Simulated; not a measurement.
# What other settings do to the phonons of BaTiO3 (R3m)

Aim: a phonon run on BaTiO3 (R3m) at the usual settings, then tests of other inputs against it.

Calculated with an electronic-structure code; DFT LDA, scalar-relativistic, plane waves, PAW.

## (1) The structure

The structure is trigonal, space group R3m (No. 160). Conventional cell: a = 5.576 Å, b = 5.576 Å, c = 6.841 Å, α = 90.00°, β = 90.00°, γ = 120.00°. Nearest to Ba lie 12 O at 2.74 to 2.84 Å. Nearest to Ti lie 6 O at 1.89 to 2.06 Å. Nearest to O lie 2 Ti at 1.89 to 2.06 Å and 4 Ba at 2.74 to 2.84 Å. Farther neighbours and most contacts between anions are not listed.

## (2) Linear response at the zone centre

The cell comes from relaxations at this level that are not shown. The zone centre is the only wavevector solved here; it holds the modes that light can see, as far as symmetry allows. The response to a homogeneous field gives the Born charges and the dielectric tensor, and its change with displacement the Raman tensors.

input.yaml

```yaml
crystal:
  lattice:
    - [2.7879002201, 1.6095949425, 2.280461717]
    - [-2.7879002201, 1.6095949425, 2.280461717]
    - [0.0, -3.2191898851, 2.2804617169]
  atoms:
    - { symbol: Ba, position: [-0.0009476575, -0.0009476575, -0.0009476575] }
    - { symbol: Ti, position: [0.4902259111, 0.4902259111, 0.4902259111] }
    - { symbol: O, position: [0.5085576674, 0.5085576674, 0.0128064115] }
    - { symbol: O, position: [0.0128064115, 0.5085576674, 0.5085576674] }
    - { symbol: O, position: [0.5085576674, 0.0128064115, 0.5085576674] }
kpoints:
  mp_grid: { grid: [6, 6, 6] }
hamiltonian:
  xc: lda
scf:
  occupations: { method: fixed }
output:
  eigenvalues: true
phonons:
  method: dfpt
  dielectric: true
  rigid_motions: translations
  raman: true
```

Started as:

```
> dft run input.yaml --threads 4 --pin off --max-ram 7168MiB --backend cpu --events-out ev --progress --plain --runs-dir out
```

Numbers of over 12 decimals in the logs are rounded to 6 here.

The log of the run:

```text
Engine: dft, aarch64-unknown-linux-gnu
Pseudopotentials: kind: paw
Pseudopotential: Ba, paw, valence charge 10, recommended cutoff 420 eV (normal), Ba.paw
Pseudopotential: Ti, paw, valence charge 12, recommended cutoff 420 eV (normal), Ti.paw
Pseudopotential: O, paw, valence charge 6, recommended cutoff 420 eV (normal), O.paw
Functional definition: SPW92
  exchange = slater_x
  correlation = pw_c
Crystal: 5 atoms, lattice volume = 61.400 Å³
Basis set: ecut = 420 eV, 1213 PW (Γ), exchange–correlation on 54×54×54 points (8 copies of the dense FFT grid, shifted against one another)
Bands: 25, of which v1, the nominal top of the filled ones, is band 20 counted from 1 (19 counted from 0)
Symmetry: 6 space group operations
k-points: 112 of 216 (irreducible under 1 space group operation, time reversal used)
Non-local potential: Ba, projectors of the file, l = 0: 3, l = 1: 2, l = 2: 2, l = 3: 2
Non-local potential: Ti, projectors of the file, l = 0: 3, l = 1: 2, l = 2: 3, l = 3: 1
Non-local potential: O, projectors of the file, l = 0: 2, l = 1: 2, l = 2: 1
PAW form: soft (Blöchl's): semilocal exchange-correlation on the pseudo side does not see the compensation charge
PAW frozen core: Ba, regenerated for the run's functional, and the local potential with it (the file was generated under x = pbe(κ = 0.804, μ = 0.219515), c = pbe(β = 0.066725))
PAW frozen core: Ti, regenerated for the run's functional, and the local potential with it (the file was generated under x = pbe(κ = 0.804, μ = 0.219515), c = pbe(β = 0.066725))
PAW frozen core: O, regenerated for the run's functional, and the local potential with it (the file was generated under x = pbe(κ = 0.804, μ = 0.219515), c = pbe(β = 0.066725))
PAW one-centre angular grid: Ba, 194 points (default); XC on 64 Gauss nodes
PAW one-centre angular grid: Ti, 590 points (default); XC on 64 Gauss nodes
PAW one-centre angular grid: O, 110 points (default); XC on 64 Gauss nodes
Initial density: superposition of atomic densities (neutral atoms: chi_scale 0, normalization atom), corrected by the library's trained network
Initial wavefunctions: pseudopotential atomic-orbital guess
Functional: x = slater, c = lda
SCF iter   1: F=—  HF=-9904.547819 eV  |F-HF|=—  |Δ(HF+E_count)|=         —  Δρ=1.88e-2  dr2=2.09e-1  ethr=1.77e-3  ⟨swp⟩=4.5  Hψ=11873  notcnv=0  defer=239
preconditioner: auto → Resta (q_TF=auto, 2.540 Å⁻¹)  ε∞=5.9  [insulator: Δε(μ)=1.921 eV  Ē_g=12.110 eV  n_scr=18 (ndim 8)  ℏωp=26.8 eV  f_vac=0.000  ε∞_Penn≈5.9]
SCF iter   2: F=—  HF=-9904.515357 eV  |F-HF|=—  |Δ(HF+E_count)|=   3.25e-2  Δρ=1.03e-2  dr2=5.25e-2  ethr=5.22e-4  ⟨swp⟩=2.1  Hψ=5053  notcnv=0  defer=230
SCF iter   3: F=—  HF=-9904.505404 eV  |F-HF|=—  |Δ(HF+E_count)|=   9.95e-3  Δρ=2.85e-3  dr2=3.17e-3  ethr=1.31e-4  ⟨swp⟩=2.8  Hψ=4126  notcnv=0  defer=279
SCF iter   4: F=—  HF=-9904.504617 eV  |F-HF|=—  |Δ(HF+E_count)|=   7.87e-4  Δρ=7.22e-4  dr2=2.07e-4  ethr=7.93e-6  ⟨swp⟩=2.2  Hψ=5175  notcnv=0  defer=333
SCF iter   5: F=—  HF=-9904.504585 eV  |F-HF|=—  |Δ(HF+E_count)|=   3.24e-5  Δρ=1.38e-4  dr2=1.21e-5  ethr=5.17e-7  ⟨swp⟩=2.0  Hψ=3966  notcnv=0  defer=303
SCF iter   6: F=—  HF=-9904.504584 eV  |F-HF|=—  |Δ(HF+E_count)|=   1.09e-6  Δρ=5.24e-5  dr2=1.76e-6  ethr=3.02e-8  ⟨swp⟩=2.0  Hψ=4661  notcnv=0  defer=112
SCF iter   7: F=—  HF=-9904.504584 eV  |F-HF|=—  |Δ(HF+E_count)|=   4.27e-7  Δρ=1.58e-5  dr2=1.50e-7  ethr=4.41e-9  ⟨swp⟩=2.1  Hψ=3870  notcnv=0  defer=112
SCF iter   8: F=—  HF=-9904.504584 eV  |F-HF|=—  |Δ(HF+E_count)|=   2.78e-8  Δρ=1.24e-6  dr2=7.09e-10  ethr=3.76e-10  ⟨swp⟩=2.0  Hψ=4240  notcnv=0  defer=112
SCF iter   9: F=-9904.504584 eV  HF=-9904.504584 eV  |F-HF|=2.91e-11  |Δ(HF+E_count)|=  1.18e-10  Δρ=3.28e-7  dr2=4.27e-11  ethr=1.00e-12  ⟨swp⟩=13.4  Hψ=21550  notcnv=0
SCF 1 converged in 9 iterations: F = -9904.504584 eV  dr2 = 4.27e-11
  greatest PAW one-centre occupation: 0.999 electrons in one spin orbital (limit 2), on the Ti atom at site 1 (counted from 0), in its partial waves of l = 0
NSCF: frozen V_eff on 6 k-points
DFPT response loops at Γ: preconditioner auto → none (the input reference at scf.mixing.eps_inf says where Resta's filter doesn't serve); β = 0.50; Broyden in place of MSR1
── the response to a field inside a basis, on 8×8×8 k-points: an SCF that follows is theirs, and a resumed run solves both again ──
Bands: 21, of which v1, the nominal top of the filled ones, is band 20 counted from 1 (19 counted from 0)
k-points: 60 of 512 (time reversal used)
Initial density: handed on by an earlier stage of this run
Initial wavefunctions: pseudopotential atomic-orbital guess (no wavefunctions were taken with the density)
Eigensolver: Dense (60 Hₖ)
SCF iter   1: F=—  HF=-9904.506438 eV  |F-HF|=—  |Δ(HF+E_count)|=         —  Δρ=6.73e-4  dr2=5.25e-5  ethr=1.00e-1
preconditioner: auto → Resta (q_TF=auto, 2.540 Å⁻¹)  ε∞=7.2  [insulator: Δε(μ)=2.310 eV  Ē_g=10.769 eV  n_scr=18 (ndim 8)  ℏωp=26.8 eV  f_vac=0.000  ε∞_Penn≈7.2]
SCF iter   2: F=—  HF=-9904.506422 eV  |F-HF|=—  |Δ(HF+E_count)|=   1.59e-5  Δρ=3.05e-4  dr2=2.11e-5  ethr=1.31e-7
SCF iter   3: F=—  HF=-9904.506419 eV  |F-HF|=—  |Δ(HF+E_count)|=   3.00e-6  Δρ=1.66e-4  dr2=5.52e-6  ethr=5.29e-8
SCF iter   4: F=—  HF=-9904.506418 eV  |F-HF|=—  |Δ(HF+E_count)|=   1.12e-6  Δρ=2.62e-5  dr2=2.17e-7  ethr=1.38e-8
SCF iter   5: F=—  HF=-9904.506417 eV  |F-HF|=—  |Δ(HF+E_count)|=   5.26e-8  Δρ=3.53e-6  dr2=8.38e-9  ethr=5.43e-10
SCF iter   6: F=—  HF=-9904.506417 eV  |F-HF|=—  |Δ(HF+E_count)|=   1.89e-9  Δρ=7.92e-7  dr2=4.38e-10  ethr=2.09e-11
SCF iter   7: F=-9904.506417 eV  HF=-9904.506417 eV  |F-HF|=1.82e-11  |Δ(HF+E_count)|=  1.04e-10  Δρ=1.65e-7  dr2=2.26e-11  ethr=1.09e-12
SCF 1 converged in 7 iterations: F = -9904.506417 eV  dr2 = 2.26e-11
DFPT response loops at Γ: mixed as the last ones told, above
DFPT response loops at Γ: mixed as the last ones told, above
SCF converged after 9 iterations
Free energy (F): -9904.504584 eV
Harris-Foulkes:  -9904.504584 eV  (|F-HF|=2.91e-11)
Internal energy: -9904.504584 eV  (E = F + TS)
E sigma→0 (E₀):  -9904.504584 eV
Fermi energy:    10.517884 eV
--- Per-component energies (eV) ---
  E_band       = -123.873589
  E_kinetic    = 970.647075
  E_local      = -2056.154132  (includes V_loc(G=0)·N_el)
  E_nonlocal   = 216.606335
  E_hartree    = 802.969097
  E_xc         = -486.498057
  E_vxc        = -544.263653  (∫ρ·V_xc dr)
  E_paw        = -6495.561792  (= ΣΔE_a)
  E_vpaw       = -316.654836  (= ΣTr[D̂ρ^β])
  E_aug_tail   = 0.007446  (compensation charges beyond the density's cutoff)
  E_ewald      = -2857.419786
  E_core_change = 0.899230  (= ΣΔE_core)
  E_smearing   = -0.000000  (= −TS)
  E_closure    = -0.000000  (closes the sum)
  Σ components = -9904.504584   (vs F -9904.504584, Δ=0.00e0)
--- Band table (eV; the first three rows and the last of 112) ---
  k-point 0: bands = [... 16 lower, 9.3268, 10.2152, 10.3196, 10.3196, 12.6764, 12.6764, 12.7942, 15.1311, ... 1 higher]
  k-point 1: bands = [... 16 lower, 9.1273, 9.7177, 10.1550, 10.1608, 12.7353, 13.1475, 13.1716, 15.1348, ... 1 higher]
  k-point 2: bands = [... 16 lower, 8.7887, 8.9978, 9.8303, 9.9002, 12.8060, 13.9749, 14.0370, 15.1301, ... 1 higher]
  k-point 111: bands = [... 16 lower, 8.2526, 10.5067, 10.5067, 10.5179, 15.0602, 15.1431, 15.1431, 17.4502, ... 1 higher]
--- Phonons (Γ-DFPT): 7 representative perturbations + reference, on 112 of 216 k-points (Σ response iterations 22) ---
  k mesh reduced under 1 symmetry operation, with k and −k counted as one. Each operation leaves every solved perturbation unchanged. A smaller set is not considered because the run solves the response to a homogeneous field
  ASR residual: 6.402e-5 → 0.000e0 eV/Å²; symmetrization residual: 9.482e-6 eV/Å²
  ASR residual per site (eV/Å²): 2.65e-5 5.88e-5 6.40e-5 6.05e-5 6.05e-5
  Γ frequencies (cm⁻¹): 0.00 0.00 0.00 160.06 160.06 177.40 183.86 183.86 225.16 281.35 295.66 295.66 484.07 484.07 512.23
  ε∞ (high-frequency dielectric tensor):
        6.342073     0.000000     0.000000
        0.000000     6.342073     0.000000
        0.000000     0.000000     6.030360
  ε⁰ (static dielectric tensor: ions relaxed, cell fixed):
      102.855590    -0.000000    -0.000000
       -0.000000   102.855590     0.000000
       -0.000000     0.000000    51.183994
  ε⁰ − ε∞ (ionic part):
       96.513517    -0.000000    -0.000000
       -0.000000    96.513517     0.000000
       -0.000000     0.000000    45.153634
  softest optical mode at Γ: 160.06 cm⁻¹; the repairs (sum rule, projections) moved no ω² at Γ by more than (1.92 cm⁻¹)²
  Born effective charges Z* (e; rows j = field, columns β = displacement):
    site 0:
         2.80601    0.00000    0.00000
        -0.00000    2.80601    0.00000
        -0.00000    0.00000    2.77865
    site 1:
         6.83420    0.00000    0.00000
        -0.00000    6.83420    0.00000
        -0.00000    0.00000    6.21467
    site 2:
        -2.06112    0.00000    0.00000
        -0.00000   -4.36569    1.52588
        -0.00000    1.40536   -2.99777
    site 3:
        -3.78954   -0.99791   -1.32145
        -0.99791   -2.63726   -0.76294
        -1.21708   -0.70268   -2.99777
    site 4:
        -3.78954    0.99791    1.32145
         0.99791   -2.63726   -0.76294
         1.21708   -0.70268   -2.99777
  Z* charge neutrality: 2.961e-3 e pre-enforcement
  solved inside a basis spanned on kpoints, on 8×8×8 k-points: ε∞ is read to err by 2.2e-2, Z* by 2.8e-2 e (field_mesh: kpoints solves on kpoints); Z* is corrected for what the basis lacks
  Raman tensors (in the event stream and the table raman_tensors.tsv): an entry may err by 1.7e0 Å², one of the second-order susceptibility by 1.9e0 pm/V (basis, points and sum rule); their sum over the sites missed zero by 2.044e-4 Å² ahead of its enforcement
  optical modes at Γ without the LO–TO term, one row a degenerate level:
      ω (cm⁻¹)  modes    IR ((D/Å)²/amu)  static Raman (Å⁴/amu)  depolarisation
        160.06      2           128.6127               393.3392           0.750
        177.40      1             8.5448                24.0503           0.048
        183.86      2            16.1370               185.8508           0.750
        225.16      1            50.5431              1325.1738           0.024
        281.35      1             0.0000                 0.0000               —
        295.66      2             0.0030                32.8636           0.750
        484.07      2            13.8167               141.5264           0.750
        512.23      1             8.2448               771.0432           0.008
  optical modes at Γ + LO–TO along q̂ = [1.0000, 0.0000, 0.0000]:
      ω (cm⁻¹)  modes    IR ((D/Å)²/amu)  static Raman (Å⁴/amu)  depolarisation
        160.06      1            64.3064               196.6696           0.750
        177.40      1             8.5448                24.0503           0.048
        181.31      1             0.0032                19.1293           0.750
        183.86      1             8.0685                92.9254           0.750
        225.16      1            50.5431              1325.1738           0.024
        281.35      1             0.0000                 0.0000               —
        295.65      1             0.0001                16.8480           0.750
        295.66      1             0.0015                16.4318           0.750
        451.39      1             3.4384                 1.0368           0.750
        484.07      1             6.9084                70.7632           0.750
        512.23      1             8.2448               771.0432           0.008
        700.99      1            75.8431               114.2590           0.750
  optical modes at Γ + LO–TO along q̂ = [0.0000, 1.0000, 0.0000]:
      ω (cm⁻¹)  modes    IR ((D/Å)²/amu)  static Raman (Å⁴/amu)  depolarisation
        160.06      1            64.3064               196.6696           0.750
        177.40      1             8.5448                24.0503           0.048
        181.31      1             0.0032                19.1293           0.750
        183.86      1             8.0685                92.9254           0.750
        225.16      1            50.5431              1325.1738           0.024
        281.35      1             0.0000                 0.0000               —
        295.65      1             0.0001                16.8480           0.750
        295.66      1             0.0015                16.4318           0.750
        451.39      1             3.4384                 1.0368           0.750
        484.07      1             6.9084                70.7632           0.750
        512.23      1             8.2448               771.0432           0.008
        700.99      1            75.8431               114.2590           0.750
  optical modes at Γ + LO–TO along q̂ = [0.0000, 0.0000, 1.0000]:
      ω (cm⁻¹)  modes    IR ((D/Å)²/amu)  static Raman (Å⁴/amu)  depolarisation
        160.06      2           128.6127               393.3392           0.750
        183.86      2            16.1370               185.8508           0.750
        184.65      1             0.0212                82.8043           0.015
        281.35      1             0.0000                 0.0000               —
        295.66      2             0.0030                32.8636           0.750
        464.88      1             5.0649                32.1049           0.006
        484.07      2            13.8167               141.5264           0.750
        694.40      1            62.2466               894.7069           0.010
```

The job ended after 7.9 min (4 threads of Arm Neoverse N1, shared host; peak memory 1.4 GiB; 27 min of CPU time).

This step gave:

- gap on the k-mesh: 2.159 eV
- volume per atom: 12.28 Å³
- sum-rule residual before enforcement: 6.40e-5 eV/Å²
- miss of the charge sum rule: 0.002961 e
- estimated error of the dielectric tensor: 0.02198
- estimated error of the Born charges: 0.02822 e
- point group: 3m
- highest optical mode at the zone centre (no LO-TO term): 512.2 cm⁻¹
- lowest optical zone-centre mode: 160.1 cm⁻¹
- mean high-frequency dielectric constant: 6.238
- largest Born charge (third of the trace): 6.628 e
- mean static dielectric constant: 85.63
- top of the zone-centre spectrum with the field: 701.0 cm⁻¹

Without the LO-TO term. Patterns of degenerate modes are one choice out of their space. The modes at Γ (shares of kinetic energy by element, %):

```
mode  frequency (cm⁻¹)  symmetry  Ba %  Ti %  O %
   1               0.0  acoustic    59    21   21
   2               0.0  acoustic    59    21   21
   3               0.0  acoustic    59    21   21
   4             160.1         E    11    10   79
   5             160.1         E    11    10   79
   6             177.4        A1    40    18   42
   7             183.9         E    30    69    1
   8             183.9         E    30    69    1
   9             225.2        A1     1    62   37
  10             281.4        A2     0     0  100
  11             295.7         E     0     0  100
  12             295.7         E     0     0  100
  13             484.1         E     0     1   99
  14             484.1         E     0     1   99
  15             512.2        A1     0     0  100
```

Displacements in mode 5 (160.1 cm⁻¹), the largest set to 1:
```
Ba1  0.03 -0.21  0.00
Ti2  0.04 -0.35  0.00
O3  -0.11  1.00 -0.07
O4  -0.08  0.93  0.03
O5  -0.16  0.94  0.04
```

Displacements in mode 15 (512.2 cm⁻¹), the largest set to 1:
```
Ba1  0.00  0.00  0.01
Ti2  0.00  0.00 -0.02
O3   0.00  1.00  0.00
O4  -0.87 -0.50  0.00
O5   0.87 -0.50  0.00
```

Before it was imposed, the acoustic sum rule was missed by 6.4e-5 eV/Å² and the charge sum rule by 0.0030 e. Small misses are needed for a sound result but don't prove that mesh and cutoff are converged. The lowest optical mode is real, 160 cm⁻¹.

## (3) Test: a key typed from memory

The change under test: a key typed from memory. Against the base run the input also has no field response, no Raman tensors and a cap on SCF iterations.

input.yaml: that of step 2 with these lines changed.

```diff
@@ -17,2 +17,3 @@
   occupations: { method: fixed }
+  max_iter: 90
 output:
@@ -21,4 +22,2 @@
   method: dfpt
-  dielectric: true
-  rigid_motions: translations
-  raman: true
+  eigenvector: [2, 2, 2]
```

The log of the run:

```text
Error: YAML parse error: error: line 23 column 3: unknown field `eigenvector`, expected one of method, supercell, amplitude, qpath, qmesh, interpolated_qmesh, qpoints, eigenvectors, temperatures, dr2_threshold, exx_dynamical_matrix_threshold, symmetry_images, mixed_precision, dielectric, raman, dynamical_quadrupoles, non_analytic_term, field_mesh, carrier_screening, isolated, response_accuracy, lo_to_directions, rigi [...]
  --> <input>:23:3
   |
21 | phonons:
22 |   method: dfpt
23 |   eigenvector: [2, 2, 2]
   |   ^ unknown field `eigenvector`, expected one of method, supercell, amplitude, qpath, qmesh, interpolated_qmesh, qpoints, eigenvectors, temperatures, dr2_threshold, exx_dynamical_matrix_threshold, symmetry_images, mixed_precision, dielectric, raman, dynamical_quadrupoles, non_analytic_term, field_mesh, carrier_screening, isolated, response_accuracy, lo_to_directions, rigid_motions, displaced_sites, displacement_patterns, masses, electron_phonon_deformation_potentials, third_order, lattice_thermal_conductivity, electrical_resistivity, superconductivity, electron_phonon_force_constants, electron_occupations, carrier_mobility, self_consistent, thermal_expansion, commensurate_couplings
```

It took 0.02 s on 4 threads; peak memory 0.07 GiB.

The program refused the input before any cycle.

The program's message: “Error: YAML parse error: error: line 23 column 3: unknown field `eigenvector`, expected one of method, supercell, amplitude, qpath, qmesh, interpolated_qmesh, qpoints, eigenvectors, temperatures, dr2_ …”

A key was misspelt on purpose.

(Continued in part 2 of 2.)

[Logs are printed without paths, hosts, clocks, repeated set-up lines and the standing remarks that a program may print on its own settings, such as how far it seeks lower states.]

[Hosts, paths, dates, database ids (printed as entryN), source tags and the programs' standing remarks are cut or masked in the printed files.]
